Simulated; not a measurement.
# Computing U for Ce in CeIn3, part 2 of 2

Linear response gives U from how a shell's filling answers a small shift of its potential. The runs below do this for CeIn3.

functionals named at each step; plane waves, collinear spin, no spin–orbit coupling.

So far. Step 3 (PBE, one cell): U on Ce is 4.99 eV. All images of the site are shifted together here, so the value is not converged. Step 4 (PBE, q-mesh 2×2×2): U on Ce is 5.30 eV here against 4.99 eV (+6 %) in the run that differs in the way the response is sampled alone (PBE, one cell), at 1.5 times its CPU time. Only one of the two values carries the program's interpolation, which is part of the difference.

In doubt: too few empty bands were carried, so the values of those runs are not to be relied on; a part-filled 4f shell, where there is one, can sit in one of many states, so energies may not be the lowest and differences between runs may mislead.

### Step 6. PBE, shifted q-mesh 2×2×2

Level of this step: PBE with U on Ce f by linear response.

A mesh of wavevectors stands for a supercell in which the shifted site is farther from its images; shifted off q = 0, it leaves out the wavevector at which all images move together.

input.yaml

```yaml
crystal:
  lattice:
    - [4.69074, 0.0, 0.0]
    - [0.0, 4.69074, 0.0]
    - [0.0, 0.0, 4.69074]
  atoms:
    - { symbol: Ce, position: [0.0, 0.0, 0.0], spin: 1.1 }
    - { symbol: In, position: [0.0, 0.5, 0.5] }
    - { symbol: In, position: [0.5, 0.0, 0.5] }
    - { symbol: In, position: [0.5, 0.5, 0.0] }
magnetization:
  spin_polarized: true
kpoints:
  mp_grid: { grid: [8, 8, 8] }
hamiltonian:
  xc: pbe
  hubbard:
    sites: [{ species: Ce, l: f, u_eff: linear-response }]
    lr: { qmesh: [2, 2, 2], qmesh_shift: [0.5, 0.5, 0.5] }
scf:
  occupations: { method: fermi_dirac, width: 0.1 }
output:
  eigenvalues: true
```

Launch:

```bash
$ dft run input.yaml --threads 2 --pin off --max-ram 5120MiB --backend cpu --events-out ev --progress --plain --runs-dir out
```

Numbers of over 12 decimals in the logs are rounded to 6 here.

What it wrote:

```text
[...]
LR-U cycle 1: input U_eff = [0.000] eV
Crystal: 4 atoms, lattice volume = 103.211 Å³
Basis set: ecut = 420 eV, 2007 PW (Γ)
Bands: 32, of which v1, the nominal top of the filled ones, is band 26 counted from 1 (25 counted from 0)
Symmetry: 48 space group operations
[...]
k-points: 35 of 512
[...]
Starting moments: Σ|m| = 1.1 μB on 1 of 4 sites
[...]
k-point 1 ↑: bands = [... 22 lower, 9.2927, 10.8787, 10.8802, 11.3046, 13.7253, 13.7627, 13.8681, 14.0788, ... 2 higher]
  k-point 2 ↑: bands = [... 22 lower, 9.3990, 10.7502, 10.7584, 12.0702, 12.6210, 13.4988, 13.7032, 14.1036, ... 2 higher]
  k-point 74 ↓: bands = [... 22 lower, 8.5836, 10.5772, 10.5772, 10.5809, 15.2703, 15.4082, 15.4082, 15.4901, ... 2 higher]
Occupation matrices written to <dir>
[key lines of the parts left out:]
SCF converged after 2 iterations
Magnetization: 1.0164 μB (26.0082 up, 24.9918 down)
Free energy (F): -23370.293281 eV
Fermi energy:    12.067907 eV
```

Wall time 8.2 min (2 threads of Arm Neoverse V2, shared host); peak memory 2.5 GiB; 16 min of CPU time.

Site by site:

| site | electrons | χ₀ (1/eV) | χ (1/eV) | U (eV) |
| --- | --- | --- | --- | --- |
| Ce1 | 1.110 | -4.336 | -0.1796 | 5.34 |

For Ce1 the on-site elements alone give 1/χ₀ − 1/χ = 5.34 eV, the inverses of the full matrices 5.34 eV, and the program reports 5.34 eV. The state, moments and gap printed next belong to the closing SCF at this U.

Numbers from this step:

```
magnetization  : 1.016 μB
final state    : ferromagnetic
largest moment : 0.996 μB
```

U on Ce is 5.34 eV here against 5.30 eV (+0.7 %) in the run that differs in the way the response is sampled and in its k-mesh (PBE, q-mesh 2×2×2), at 1.6 times its CPU time. Only one of the two values carries the program's interpolation, which is part of the difference.

The run warns that the state on which the response was measured is in doubt.

### Step 7. PBE, one cell, self-consistent

The one-shot value comes from a state without U, which may be far from the corrected one. Cycling feeds each U back until it stands.

input.yaml, the sections that differ from step 6:

```yaml
kpoints:
  mp_grid: { grid: [6, 6, 6] }
hamiltonian:
  xc: pbe
  hubbard:
    sites: [{ species: Ce, l: f, u_eff: self-consistent }]
    lr: { max_cycles: 12 }
# crystal, magnetization, scf, output: as in step 6
```

What it wrote:

```text
[...]
LR-U cycle 1: input U_eff = [0.000] eV
Crystal: 4 atoms, lattice volume = 103.211 Å³
Basis set: ecut = 420 eV, 2007 PW (Γ)
Bands: 32, of which v1, the nominal top of the filled ones, is band 26 counted from 1 (25 counted from 0)
Symmetry: 48 space group operations
[...]
k-points: 20 of 216
[...]
Starting moments: Σ|m| = 1.1 μB on 1 of 4 sites
[...]
k-point 1 ↑: bands = [... 22 lower, 9.3728, 10.8443, 10.8477, 11.5338, 13.3832, 13.6041, 13.7865, 14.0895, ... 2 higher]
  k-point 2 ↑: bands = [... 22 lower, 9.6977, 10.6392, 10.6529, 11.8876, 12.7024, 13.5124, 13.7418, 14.1253, ... 2 higher]
  k-point 39 ↓: bands = [... 22 lower, 8.5756, 10.5771, 10.5771, 10.5826, 15.2752, 15.3397, 15.3397, 15.4221, ... 2 higher]
Occupation matrices written to <dir>
[key lines of the parts left out:]
SCF converged after 2 iterations
Magnetization: 1.0069 μB (26.0035 up, 24.9965 down)
Free energy (F): -23370.315871 eV
Fermi energy:    12.014553 eV
```

The job ended after 3.9 min (2 threads; peak memory 1.4 GiB; 7.7 min of CPU time).

U by cycle:

| cycle | U put in (eV) | largest change (eV) |
| --- | --- | --- |
| 1 | 0 | 5.0 |
| 2 | 5.00 | 0.18 |
| 3 | 5.18 | 0.011 |
| 4 | 5.19 | 8.2e-4 |

The response of each shell:

| site | electrons | χ₀ (1/eV) | χ (1/eV) | U (eV) |
| --- | --- | --- | --- | --- |
| Ce1 | 0.8945 | -0.9642 | -0.1605 | 5.19 |

For Ce1 the on-site elements alone give 1/χ₀ − 1/χ = 5.19 eV, the inverses of the full matrices 5.19 eV, and the program reports 5.19 eV. The state, moments and gap printed next belong to the closing SCF at this U.

Read from the output:

```yaml
magnetization: 1.007 μB
final_state: ferromagnetic
largest_moment: 0.995 μB
```

U on Ce is 5.19 eV here against 4.99 eV (+4 %) in the run that differs in self-consistency alone (PBE, one cell), at 1.1 times its CPU time. Both come from one cell, whose images are shifted too.

The run warns that the state on which the response was measured is in doubt.

### Step 8. PBE, q-mesh 2×2×2, augmentation-sphere projectors, datasets made for the crystal, standard search for lower states

The orbitals on which electrons are counted define U, so another set of projectors gives another number. Changed on purpose: datasets made for the crystal, standard search for lower states.

input.yaml, the sections that differ from step 7:

```yaml
hamiltonian:
  xc: pbe
  hubbard:
    sites: [{ species: Ce, l: f, u_eff: linear-response }]
    projectors: augmentation-sphere
    lr: { qmesh: [2, 2, 2] }
  pseudopotentials: { kind: all_electron, datasets: crystal }
scf:
  occupations: { method: fermi_dirac, width: 0.1 }
  lower_state_search: standard
# crystal, magnetization, kpoints, output: as in step 7
```

What it wrote:

```text
Error: 2 input errors — fix all and re-run
```

It took 0.44 s on 2 threads; peak memory 0.14 GiB.

The input was rejected at the start.

The program's message: “Error: 2 input errors — fix all and re-run”

### Step 9. Comparison

1 further run (PBE, supercell ×2) did not converge, ran out of time or was refused, and is not shown.

| run | k-mesh | state of the response | U(Ce) (eV) | largest moment at that U (μB) | CPU time |
| --- | --- | --- | --- | --- | --- |
| PBE, one cell | 6×6×6 | chosen order | 4.99 | 0.99 | 7 min |
| PBE, q-mesh 2×2×2 | 6×6×6 | chosen order | 5.30 | 1.00 | 10 min |
| PBE, shifted q-mesh 2×2×2 | 8×8×8 | chosen order | 5.34 | 1.00 | 16 min |
| PBE, one cell, self-consistent | 6×6×6 | chosen order | 5.19 | 0.99 | 7.7 min |

### Step 10. What came out

* U(Ce), one-shot value on the finest mesh: 5.34 eV
* U(Ce), self-consistent (one cell): 5.19 eV
* range of U(Ce) over these recipes: 4.99 to 5.34 eV

**Reading.** Linear response puts U for Ce in CeIn3 at 5.3 eV (PBE, shifted q-mesh 2×2×2), and the recipes tried spread from 5.0 to 5.3 eV. The cheapest one-shot value (PBE, one cell) is 4.99 eV and that on the finest mesh (PBE, shifted q-mesh 2×2×2) 5.34 eV, -6 % apart, at 2.3 times the CPU time. Iterating U to self-consistency took 4 cycles and ends at 5.19 eV, against 4.99 eV in one shot on the same sampling. Every run warned that its reference state is in doubt. The magnetic states on which the responses were measured: chosen order; 3 starts finished among the 3 run to choose the order. Open 4f shells have many stationary orbital fillings and no spin–orbit coupling acts here, so energy differences of a few meV can stem from the filling and not from the order.

1 further run of the session is left out of this account and of its counts and ranges: runs hit by known faults of a program or its files, repeats, responses too ill-conditioned to give a U, cells squeezed past sense, harmless faults, or fits whose shells could not be counted again from the structure.

[Logs and program files are shortened in this print: banners, set-up blocks, solver, clock and traceback lines can be left out without a mark of their own.]

[Logs are printed without paths, hosts, clocks, repeated set-up lines and the standing remarks that a program may print on its own settings, such as how far it seeks lower states.]

[Hosts, paths, dates, database ids (printed as entryN), source tags and the programs' standing remarks are cut or masked in the printed files.]

[Where a cell is said to come from a database of computed structures, the database is the Materials Project.]
